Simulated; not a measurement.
**Formation energy and levels of the vacancy V_N in GaN (F-43m)**

Wanted: the transition levels of a vacancy in GaN (F-43m), from a cell of 64 host atoms with 1 N taken out.

Method: place-levels on r2SCAN runs: charge-transition levels and formation energies with image-charge correction and potential alignment at the atomic sites; PAW set soft_1.

In doubt: warnings of the run leave room for a lower electronic state (in some of the runs), so energies may not be the lowest and differences between runs may mislead.

## (1) Starting point

The cell holds 63 atoms: 32 Ga and 31 N. Its edges and angles: a = 8.996 Å, b = 8.996 Å, c = 8.996 Å, α = 90.0°, β = 90.0°, γ = 90.0°. It derives from GaN (space group F-43m). Nearest the centre at fractional (0.375, 0.375, 0.375): Ga11 at 1.95 Å, Ga18 at 1.95 Å, Ga33 at 1.95 Å, Ga56 at 1.95 Å, N7 at 3.18 Å, N6 at 3.18 Å, N5 at 3.18 Å, N13 at 3.18 Å.

Structure file:

```xyz
63
Lattice="8.9964 0.0000 0.0000 0.0000 0.0000 -8.9964 0.0000 8.9964 0.0000" Properties=species:S:1:pos:R:3 pbc="T T T"
Ga    0.0000    0.0000    0.0000
Ga    0.0000    2.2491   -2.2491
Ga    2.2491    2.2491    0.0000
Ga    2.2491    0.0000   -2.2491
N     1.1245    3.3736   -1.1245
N     1.1245    1.1245   -3.3736
N     3.3736    1.1245   -1.1245
Ga    0.0000    4.4982    0.0000
Ga    0.0000    6.7473   -2.2491
Ga    2.2491    6.7473    0.0000
Ga    2.2491    4.4982   -2.2491
N     1.1245    7.8718   -1.1245
N     1.1245    5.6227   -3.3736
N     3.3736    5.6227   -1.1245
N     3.3736    7.8718   -3.3736
Ga    0.0000    0.0000   -4.4982
Ga    0.0000    2.2491   -6.7473
Ga    2.2491    2.2491   -4.4982
Ga    2.2491    0.0000   -6.7473
N     1.1245    3.3736   -5.6227
N     1.1245    1.1245   -7.8718
N     3.3736    1.1245   -5.6227
N     3.3736    3.3736   -7.8718
Ga    0.0000    4.4982   -4.4982
Ga    0.0000    6.7473   -6.7473
Ga    2.2491    6.7473   -4.4982
Ga    2.2491    4.4982   -6.7473
N     1.1245    7.8718   -5.6227
N     1.1245    5.6227   -7.8718
N     3.3736    5.6227   -5.6227
N     3.3736    7.8718   -7.8718
Ga    4.4982    0.0000    0.0000
Ga    4.4982    2.2491   -2.2491
Ga    6.7473    2.2491    0.0000
Ga    6.7473    0.0000   -2.2491
N     5.6227    3.3736   -1.1245
N     5.6227    1.1245   -3.3736
N     7.8718    1.1245   -1.1245
N     7.8718    3.3736   -3.3736
Ga    4.4982    4.4982    0.0000
Ga    4.4982    6.7473   -2.2491
Ga    6.7473    6.7473    0.0000
Ga    6.7473    4.4982   -2.2491
N     5.6227    7.8718   -1.1245
N     5.6227    5.6227   -3.3736
N     7.8718    5.6227   -1.1245
N     7.8718    7.8718   -3.3736
Ga    4.4982    0.0000   -4.4982
Ga    4.4982    2.2491   -6.7473
Ga    6.7473    2.2491   -4.4982
Ga    6.7473    0.0000   -6.7473
N     5.6227    3.3736   -5.6227
N     5.6227    1.1245   -7.8718
N     7.8718    1.1245   -5.6227
N     7.8718    3.3736   -7.8718
Ga    4.4982    4.4982   -4.4982
Ga    4.4982    6.7473   -6.7473
Ga    6.7473    6.7473   -4.4982
Ga    6.7473    4.4982   -6.7473
N     5.6227    7.8718   -5.6227
N     5.6227    5.6227   -7.8718
N     7.8718    5.6227   -5.6227
N     7.8718    7.8718   -7.8718
```

The host's dielectric constants go in as inputs: 6.00 for the electrons alone, 10.56 with the ions, computed on the host (DFPT, PBEsol, on the r2SCAN cell), and a cell off the functional's own equilibrium shifts the ionic part.

The cell's shortest repeat is 9.0 Å.

## (2) What was run first

Levels follow from differences of total energies between charge states, each relaxed by itself.

Each atom starts 0.05 Å or so off its site in a random direction: a symmetric start keeps its symmetry, and would miss off-centre moves and Jahn–Teller distortions. Forces are taken at one point at (¼, ¼, ¼). The cell holds 1 electron more than the neutral one, with a uniform background that keeps it neutral on the whole.

The sampling was tested on the host first: at the k-points planned (1x1x1 shifted 0.25 0.25 0.25) its energy lies 0.000 eV an atom from the dense-mesh value, under the bound of 0.02 eV set for this test; that bounds the host's error, not the defect's.

One of the inputs; charge, spin and start change from state to state.

Input file qm1.relax/input.yaml:

```yaml
crystal:
  lattice:
    - [4.49819389, 0.0, 0.0]
    - [0.0, 0.0, -4.49819389]
    - [0.0, 4.49819389, 0.0]
  atoms:
    - { symbol: Ga, position: [0.0, 0.0, 0.0] }
    - { symbol: Ga, position: [0.0, 0.5, 0.5] }
    - { symbol: Ga, position: [0.5, 0.0, 0.5] }
    - { symbol: Ga, position: [0.5, 0.5, 0.0] }
    - { symbol: "N", position: [0.25, 0.25, 0.75] }
    - { symbol: "N", position: [0.25, 0.75, 0.25] }
    - { symbol: "N", position: [0.75, 0.25, 0.25] }
    - { symbol: "N", position: [0.75, 0.75, 0.75] }
  supercell: [2, 2, 2]
  defects: [{ vacancy: 7 }]
total_charge: -1
basis:
  ecutwfc: 500
  xc_grid: 2
hamiltonian:
  xc: r2scan
  pseudopotentials: { kind: paw, paw: { folder: soft_1 } }
kpoints:
  mp_grid: { grid: [1, 1, 1], shift: [0.25, 0.25, 0.25] }
scf:
  occupations: { method: fixed }
  max_iter: 80
output:
  forces: true
  charged_corrections: { epsilon: 6.0, static_epsilon: 10.56 }
relax:
  f_tol: 0.02
  max_steps: 80
  random_displacement: { amplitude: 0.05, seed: 9436 }
checkpoint:
  write: "../qm1.relax.run"
  compress: false
  write_wavefunctions: true
  write_every: 100000
```

Command:

```sh
$ dft run input.yaml --threads 8 --pin off --max-ram 15073MiB --backend cpu --events-out ev --progress --plain --runs-dir out
```

Defect states can disperse in a cell of this size, so the energy is taken again at a 2×2×2 shifted mesh, on the relaxed structure.

The run of this state that the levels use, under r2SCAN:

Input file qm1.point/input.yaml:

```yaml
crystal:
  checkpoint: "../qm1.relax.run"
  host: checkpoint
total_charge: -1
basis:
  ecutwfc: 500
  xc_grid: 2
hamiltonian:
  xc: r2scan
  pseudopotentials: { kind: paw, paw: { folder: soft_1 } }
kpoints:
  mp_grid: { grid: [2, 2, 2], shift: [0.5, 0.5, 0.5] }
scf:
  occupations: { method: fermi_dirac, width: 0.01 }
  max_iter: 80
output:
  forces: true
  eigenvalues: true
  charged_corrections:
    epsilon: 6.0
    static_epsilon: 10.56
    defect_position: [0.375, 0.375, 0.375]
  eigenstates: { localisation: true }
  populations: true
  band_densities: [{ bands: [v1, v1] }, { bands: [c1, c1] }]
  write_density: true
  write_potential: true
  volumetric_format: npy
checkpoint:
  read: "../qm1.relax.run"
  write: "../qm1.point.run"
  compress: false
  write_wavefunctions: false
  write_every: 100000
```

Relaxations under r2SCAN at one point at (¼, ¼, ¼); times on 8 threads of Arm Neoverse V2, shared host:

| charge | moment (μB) | occupations | outcome | steps | largest displacement against the far atoms (Å) | time |
| --- | --- | --- | --- | --- | --- | --- |
| −1 | 0 | fixed | converged | 8 | 0.30 | 92 s |
| 0 | 1 | fixed | converged | 15 | 0.13 | 7.1 min |
| +1 | 0 | fixed | converged | 6 | 0.03 | 74 s |
| +2 | 1 | fixed | converged | 8 | 0.21 | 3.9 min |
| +3 | 0 | fixed | converged | 7 | 0.38 | 97 s |

Single points under r2SCAN at a 2×2×2 shifted mesh; times on 8 threads of Arm Neoverse V2, shared host:

| charge | moment (μB) | occupations | outcome | time |
| --- | --- | --- | --- | --- |
| −1 | 0 | fermi-dirac | converged | 70 s |
| 0 | 1 | fermi-dirac | converged | 3 min |
| +1 | 0 | fermi-dirac | converged | 65 s |
| +2 | 1 | fermi-dirac | converged | 2.5 min |
| +3 | 0 | fermi-dirac | converged | 59 s |

Distances (Å) from the ideal centre to the nearest atoms after relaxation with r2SCAN:

```csv
charge,moment (μB),1.,2.,3.,4.,5.,6.
−1,0,Ga 1.80,Ga 1.82,Ga 1.82,Ga 1.85,N 3.04,N 3.05
0,1,Ga 1.86,Ga 1.88,Ga 1.89,Ga 1.92,N 3.10,N 3.10
+1,0,Ga 1.96,Ga 1.96,Ga 1.97,Ga 1.98,N 3.16,N 3.16
+2,1,Ga 2.13,Ga 2.14,Ga 2.14,Ga 2.15,N 3.17,N 3.17
+3,0,Ga 2.32,Ga 2.32,Ga 2.33,Ga 2.33,N 3.18,N 3.18
```

## (3) Placing the levels, r2SCAN

A charged cell interacts with its images and the background, and its potential has another zero than the host's. place-levels removes the first by a point-charge model, screened by the static dielectric constant since the ions have relaxed around the charge, and the second by comparing potentials at atoms far from the defect.

The host is a run of the defect-free crystal in the same cutoffs, grids and k-points, so that basis and sampling errors cancel in part in the differences. The host is run in a cell of 8 atoms on a matching mesh. Its band edges are searched through the zone by a band path, so the gap is smaller than, or equal to, that on the mesh. Chemical potentials are energies per atom of N (N2 molecule), run with the same functional and cutoff.

Input file levels.point.yaml:

```yaml
host:
  run: host.point.run
states: [qm1.point.run, q0_M1.point.run, qp1.point.run, qp2_M1.point.run, qp3.point.run]
geometry_from:
  qm1.point.run: qm1.relax.run
  q0_M1.point.run: q0_M1.relax.run
  qp1.point.run: qp1.relax.run
  qp2_M1.point.run: qp2_M1.relax.run
  qp3.point.run: qp3.relax.run
  host.point.run: host.relax.run
chemical_potentials:
  "N":
    energy: -384.814403
    dataset: "<sha256 of the dataset>"
epsilon: 6.0
static_epsilon: 10.56
vertical:
  - { from: qm1.point.run, to: qm1.point_neutral.run }
  - { from: qp1.point.run, to: qp1.point_neutral.run }
  - { from: qp2_M1.point.run, to: qp2_M1.point_neutral.run }
  - { from: qp3.point.run, to: qp3.point_neutral.run }
```

Command:

```sh
$ dft place-levels levels.point.yaml -- --threads 8 --pin off --max-ram 15073MiB
```

Numbers of over 12 decimals in the logs are rounded to 6 here.

What it wrote:

```text
[... repeated set-up lines and file paths are left out, and long positions are rounded to six places ...]
(+3/+2) 0.091 eV beneath the valence edge, in the valence band
(+2/+1) 0.078 eV beneath the valence edge, in the valence band
(+1/0) 2.419 eV above the valence edge, in the conduction band
(0/-1) 2.572 eV above the valence edge, in the conduction band
formation energy of charge +3: +1.947 eV with the Fermi level at the valence edge
formation energy of charge +2: +1.857 eV with the Fermi level at the valence edge
formation energy of charge +1: +1.779 eV with the Fermi level at the valence edge
formation energy of charge 0: +4.198 eV with the Fermi level at the valence edge
formation energy of charge -1: +6.770 eV with the Fermi level at the valence edge
vertical -1 to 0: no energy, since no alignment is typed
  the change from vertical[0].from (qm1.point.run) to vertical[0].to (qm1.point_neutral.run): by its potential at epsilon 6 it stands at 0.377 0.376 0.375, with an rms radius of about 2.8 Å (2.3 1.1 1.1 Å across the planes of the cell's vectors); [...]
vertical +1 to 0: no energy, since no alignment is typed
  the change from vertical[1].from (qp1.point.run) to vertical[1].to (qp1.point_neutral.run): by its potential at epsilon 6 it stands at 0.375 0.376 0.375, with an rms radius of about 3.4 Å (2.0 2.0 2.0 Å across the planes of the cell's vectors); [...]
vertical +2 to 0: no energy, since no alignment is typed
  the change from vertical[2].from (qp2_M1.point.run) to vertical[2].to (qp2_M1.point_neutral.run): by its potential at epsilon 6 it stands at 0.375 0.374 0.373, with an rms radius of about 3.3 Å (1.9 1.9 1.9 Å across the planes of the cell's vectors); [...]
vertical +3 to 0: no energy, since no alignment is typed
  the change from vertical[3].from (qp3.point.run) to vertical[3].to (qp3.point_neutral.run): by its potential at epsilon 6 it stands at 0.375 0.375 0.376, with an rms radius of about 3.0 Å (1.7 1.7 1.7 Å across the planes of the cell's vectors); [...]
  edges by r2scan, gap 2.168 eV; the host is sampled to repeats of 25.45 Å
  the defect's cells are sampled to repeats of 25.45 Å, like sampling
  charge +3: -133285.6223 eV with its correction of +1.177 eV, at epsilon 10.56, aligned at sites: -0.2528 eV, mean over 35 atomic sites at or beyond 4.50 Å from the defect at [0.3750, 0.3750, 0.3750], with +0.000000 for the charge's moments and without [...]
  charge +2: -133276.2629 eV with its correction of +0.449 eV, at epsilon 10.56, aligned at sites: -0.2053 eV, mean over 35 atomic sites at or beyond 4.50 Å from the defect at [0.3750, 0.3750, 0.3750], with +0.000000 for the charge's moments and without [...]
  charge +1: -133266.8910 eV with its correction of +0.058 eV, at epsilon 10.56, aligned at sites: -0.1573 eV, mean over 35 atomic sites at or beyond 4.50 Å from the defect at [0.3750, 0.3750, 0.3750], with +0.000000 for the charge's moments and without [...]
  charge 0: +0.000 eV for its dipole among its images, +0.000 omitted
  charge -1: -133242.9998 eV with its correction of +0.294 eV, at epsilon 10.56, aligned at sites: -0.0788 eV, mean over 35 atomic sites at or beyond 4.50 Å from the defect at [0.3750, 0.3750, 0.3750], with +0.000000 for the charge's moments and without [...]
  of states[4] (qp3.point.run): it parts from the run at its places by a charge that spreads by about 1.7 Å along one vector (1.6 Å or more is wide), by its potential at epsilon 6, taken for that of held ions (one typed too small widens it), where the cell [...]
  of states[3] (qp2_M1.point.run): it parts from the run at its places by a charge that spreads by about 1.9 Å along one vector (1.6 Å or more is wide), by its potential at epsilon 6, taken for that of held ions (one typed too small widens it), where the cell [...]
  of states[2] (qp1.point.run): it parts from the run at its places by a charge that spreads by about 2 Å along one vector (1.6 Å or more is wide), by its potential at epsilon 6, taken for that of held ions (one typed too small widens it), where the cell does [...]
  of states[1] (q0_M1.point.run): stability_check_not_made
  of states[0] (qm1.point.run): it parts from the run at its places by a charge that spreads by about 2.3 Å along one vector (1.6 Å or more is wide), by its potential at epsilon 6, taken for that of held ions (one typed too small widens it), where the cell [...]
  of vertical[0].from (qm1.point.run): it parts from the run at its places by a charge that spreads by about 2.3 Å along one vector (1.6 Å or more is wide), by its potential at epsilon 6, taken for that of held ions (one typed too small widens it), where the [...]
  of vertical[0].to (qm1.point_neutral.run): stability_check_not_made
  of vertical[1].from (qp1.point.run): it parts from the run at its places by a charge that spreads by about 2 Å along one vector (1.6 Å or more is wide), by its potential at epsilon 6, taken for that of held ions (one typed too small widens it), where the [...]
  of vertical[1].to (qp1.point_neutral.run): stability_check_not_made
  of vertical[2].from (qp2_M1.point.run): stability_check_not_made; [...]
  of vertical[2].to (qp2_M1.point_neutral.run): stability_check_not_made
  of vertical[3].from (qp3.point.run): it parts from the run at its places by a charge that spreads by about 1.7 Å along one vector (1.6 Å or more is wide), by its potential at epsilon 6, taken for that of held ions (one typed too small widens it), where the [...]
  of vertical[3].to (qp3.point_neutral.run): stability_check_not_made
```

Run time: 0.53 s. Hardware: 8 threads of Arm Neoverse V2, shared host.

Levels between the charges placed, in eV above the valence top:

```
        gap (eV)  (+3/+2)  (+2/+1)  (+1/0)  (0/−1)
r2SCAN      2.17    -0.09    -0.08    2.42    2.57
```

Corrections by state:

```csv
charge,moment (μB),image terms and alignment (eV),band filling (eV),ε used,"over the lowest of its charge, as the program ranks them, band filling apart (eV)"
+3,0.0,1.177,-,10.56,0.000
+2,1.0,0.449,-,10.56,0.000
+1,0.0,0.058,-,10.56,0.000
0,1.0,0.000,-,-,0.000
−1,0.0,0.294,-,10.56,0.000
```

The charged structures listed were also run neutral, and place-levels reads from each pair, by the potential or the spins, how wide the charge is by which they differ; that can be the carrier of either run.

| charge | rms radius (Å) | spread where it is widest against the cell (Å) | wide from (Å) | reading |
| --- | --- | --- | --- | --- |
| +3 | 3.0 | 1.73 | 1.56 | wide |
| +2 | 3.3 | 1.93 | 1.56 | wide |
| +1 | 3.4 | 1.96 | 1.56 | wide |
| −1 | 2.8 | 2.27 | 1.56 | wide |

The neutral runs of these pairs need not share the spin of the lowest neutral state, and very wide values only mean spread over the cell.

From the program's caveats on the states, each cut to its opening words:

- charge +3: it parts from the run at its places by a charge that spreads by about 1.7 Å along one vector (1.6 Å or more is wide), by its potential at epsilon 6, taken for [...]
- charge +2 (1 μB): it parts from the run at its places by a charge that spreads by about 1.9 Å along one vector (1.6 Å or more is wide), by its potential at epsilon 6, taken for [...]
- charge +2 (1 μB), 0 (1 μB): flagged: stability check not made
- charge +1: it parts from the run at its places by a charge that spreads by about 2 Å along one vector (1.6 Å or more is wide), by its potential at epsilon 6, taken for [...]
- charge −1: it parts from the run at its places by a charge that spreads by about 2.3 Å along one vector (1.6 Å or more is wide), by its potential at epsilon 6, taken for [...]

The host's formation energy from the elements is -0.646 eV per atom; it sets how far the chemical potentials can move.

Formation energies (eV), Ga-rich (Δμ(Ga) = 0.00 eV, Δμ(N) = -1.29 eV):

```
charge  Fermi level at the valence top  at the conduction bottom
    +3                            0.66                      7.16
    +2                            0.57                      4.90
    +1                            0.49                      2.66
     0                            2.91                      2.91
    −1                            5.48                      3.31
```

Formation energies (eV), N-rich (Δμ(N) = 0.00 eV, Δμ(Ga) = -1.29 eV):

```
charge  Fermi level at the valence top  at the conduction bottom
    +3                            1.95                      8.45
    +2                            1.86                      6.19
    +1                            1.78                      3.95
     0                            4.20                      4.20
    −1                            6.77                      4.60
```

## (4) The same at the relaxations' own k-points

The relaxations' own energies give the levels at their sampling, for comparison.

Input file levels.relax_mesh.yaml:

```yaml
host:
  run: host.relax.run
states: [qm1.relax.run, q0_M1.relax.run, qp1.relax.run, qp2_M1.relax.run, qp3.relax.run]
chemical_potentials:
  "N":
    energy: -384.814403
    dataset: "<sha256 of the dataset>"
```

Command:

```sh
$ dft place-levels levels.relax_mesh.yaml -- --threads 8 --pin off --max-ram 15073MiB
```

What it wrote:

```text
(+3/+2) 0.094 eV beneath the valence edge, in the valence band
(+2/+1) 0.075 eV beneath the valence edge, in the valence band
(+1/0) 2.383 eV above the valence edge, in the conduction band
(0/-1) 2.593 eV above the valence edge, in the conduction band
formation energy of charge +3: +1.949 eV with the Fermi level at the valence edge
formation energy of charge +2: +1.855 eV with the Fermi level at the valence edge
formation energy of charge +1: +1.780 eV with the Fermi level at the valence edge
formation energy of charge 0: +4.163 eV with the Fermi level at the valence edge
formation energy of charge -1: +6.755 eV with the Fermi level at the valence edge
  edges by r2scan, gap 2.167 eV; the host is sampled to repeats of 12.72 Å
[... the lines on each state left out ...]
```

Run time: 0.15 s. Hardware: 8 threads.

Levels between neighbouring charges, in eV above the valence top:

```csv
,gap (eV),(+3/+2),(+2/+1),(+1/0),(0/−1)
"one point at (¼, ¼, ¼)",2.17,-0.09,-0.08,2.38,2.59
a 2×2×2 shifted mesh,2.17,-0.09,-0.08,2.42,2.57
```

Going from one point at (¼, ¼, ¼) to a 2×2×2 shifted mesh moves the levels that carry no band-filling term by up to 0.04 eV and formation energies against the elements by up to 0.03 eV.

## (5) What came out

```
gap of the host                                                          : 2.17 eV (r2SCAN)
level (plus 3/plus 2)                                                    : 0.09 eV below the valence top
level (plus 2/plus 1)                                                    : 0.08 eV below the valence top
level (plus 1/0)                                                         : 2.42 eV above the valence top, past the conduction bottom
level (0/minus 1)                                                        : 2.57 eV above the valence top, past the conduction bottom
lowest of the charges placed, just above the valence top (0.02 eV)       : +1
lowest of the charges placed, just below the conduction bottom (0.02 eV) : +1
lowest formation energy at mid-gap of the charges run, Ga-rich           : 1.57 eV
lowest formation energy at mid-gap of the charges run, N-rich            : 2.86 eV
```

**Reading.** Of the charges placed (−1, 0, +1, +2 and +3), +1 is the lowest from 0.02 eV above the valence top to 0.02 eV below the conduction bottom, a gap of 2.17 eV. (+2/+1) lies 0.08 eV from a band edge, less than the doubt on such levels. States placed: +3 at 0 μB; +2 at 1 μB; +1 at 0 μB; 0 at 1 μB; −1 at 0 μB. Other spin states or structures, where not listed, weren't placed. Going from one point at (¼, ¼, ¼) to a 2×2×2 shifted mesh moves the levels that carry no band-filling term by up to 0.04 eV and formation energies against the elements by up to 0.03 eV. Limits: the images are only 9.0 Å apart; r2SCAN makes the gap too small and tends to spread out bound carriers; where a gas molecule sets a chemical potential or the host's formation energy, its binding is uncorrected; force components of up to 0.17 eV/Å remain in a run at the final settings.

[Logs are printed without paths, hosts, clocks, repeated set-up lines and the standing remarks that a program may print on its own settings, such as how far it seeks lower states.]

[Hosts, paths, dates, database ids (printed as entryN), source tags and the programs' standing remarks are cut or masked in the printed files.]

[Where a table of states has a column of steps, it counts the stored structures, which are thinned; the runs took as many ionic steps or more.]

[A defect's name tells the site on which it was built; relaxed atoms can leave that site.]

[For some hosts the program warned that the k-mesh of the response run may be too coarse for force constants and the static dielectric constant; such warnings are not shown here.]
